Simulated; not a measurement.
# Calculated records

Some values are withheld and marked by numbers in brackets.

**HfZrS4 (model structure): optical spectrum from first principles**

It takes space group P2/m (No. 10, monoclinic). The conventional cell has a = 6.353 Å, b = 3.671 Å, c = 6.810 Å, α = 90.00°, β = 90.33°, γ = 90.00°. Nearest to Hf lie 6 S at 2.55 to 2.56 Å. Nearest to Zr lie 6 S at 2.57 to 2.58 Å. S has 2 Hf at 2.56 Å and 1 Zr at 2.58 Å nearest. Nearest to S lie 1 Hf at 2.55 Å and 2 Zr at 2.57 Å. All Se replaced by S and Ti replaced by Hf in the P2/m structure of ZrTiSe4. Farther neighbours and most contacts between anions are not listed.

* method: DFT, PBE, plane-wave PAW, default files, scalar-relativistic, independent-particle optical response without local fields (and 1 further level or step)
* program: unnamed code
* settings of one run: response mesh 4×7×4, line width 0.1 eV, cutoff 420 eV, fixed occupations, geometry relaxed
* cost: 2 runs, 14 min in all on 2 threads of Arm Neoverse V2, shared host (the runs of this entry)
* notes: The structure was built from a prototype and need not be the compound’s stable phase. Excitons and phonon-assisted transitions are missing, and so are local fields; PBE gaps are as a rule too small, which pulls the onset down and ε∞ up. Distinct maxima of Im ε, read by a parabola through the highest points, lie at 5.48 eV (7.5), 6.00 eV (7.7), 6.61 eV (7.4) and 8.49 eV (7.9) for E ∥ x. Spin-orbit coupling is left out although heavy atoms are present.
* electronic dielectric constant ε∞, mean over x, y and z (by symmetry where fewer were run) (independent particles): 8.56
* absorption onset, first axis (α over 10⁴ cm⁻¹, or the direct gap if that lies higher): [1]
* main peak of Im epsilon, first axis: 8.49 eV
* centre of weight of the strongest loss peak in the window, first axis: 18.6 eV
* photocurrent from vertical transitions in a film 500 nm thick on a perfect mirror (two passes), AM1.5G, no front reflection, all carriers collected: 25.3 mA/cm²
* electronic dielectric constant ε∞, mean over x, y and z (by symmetry where fewer were run) (static response with local fields): 7.21

**Question.** What are the withheld values?

[1] absorption onset, first axis (α over 10⁴ cm⁻¹, or the direct gap if that lies higher) (HfZrS4 (model structure)): 1.84 eV. The absorption coefficient passes 10⁴ cm⁻¹ only at 1.84 eV, 0.66 eV above the least direct gap: the lowest transitions are weak or forbidden for this polarisation, or few states take part.

[Hosts, paths, dates, database ids (printed as entryN), source tags and the programs' standing remarks are cut or masked in the printed files.]
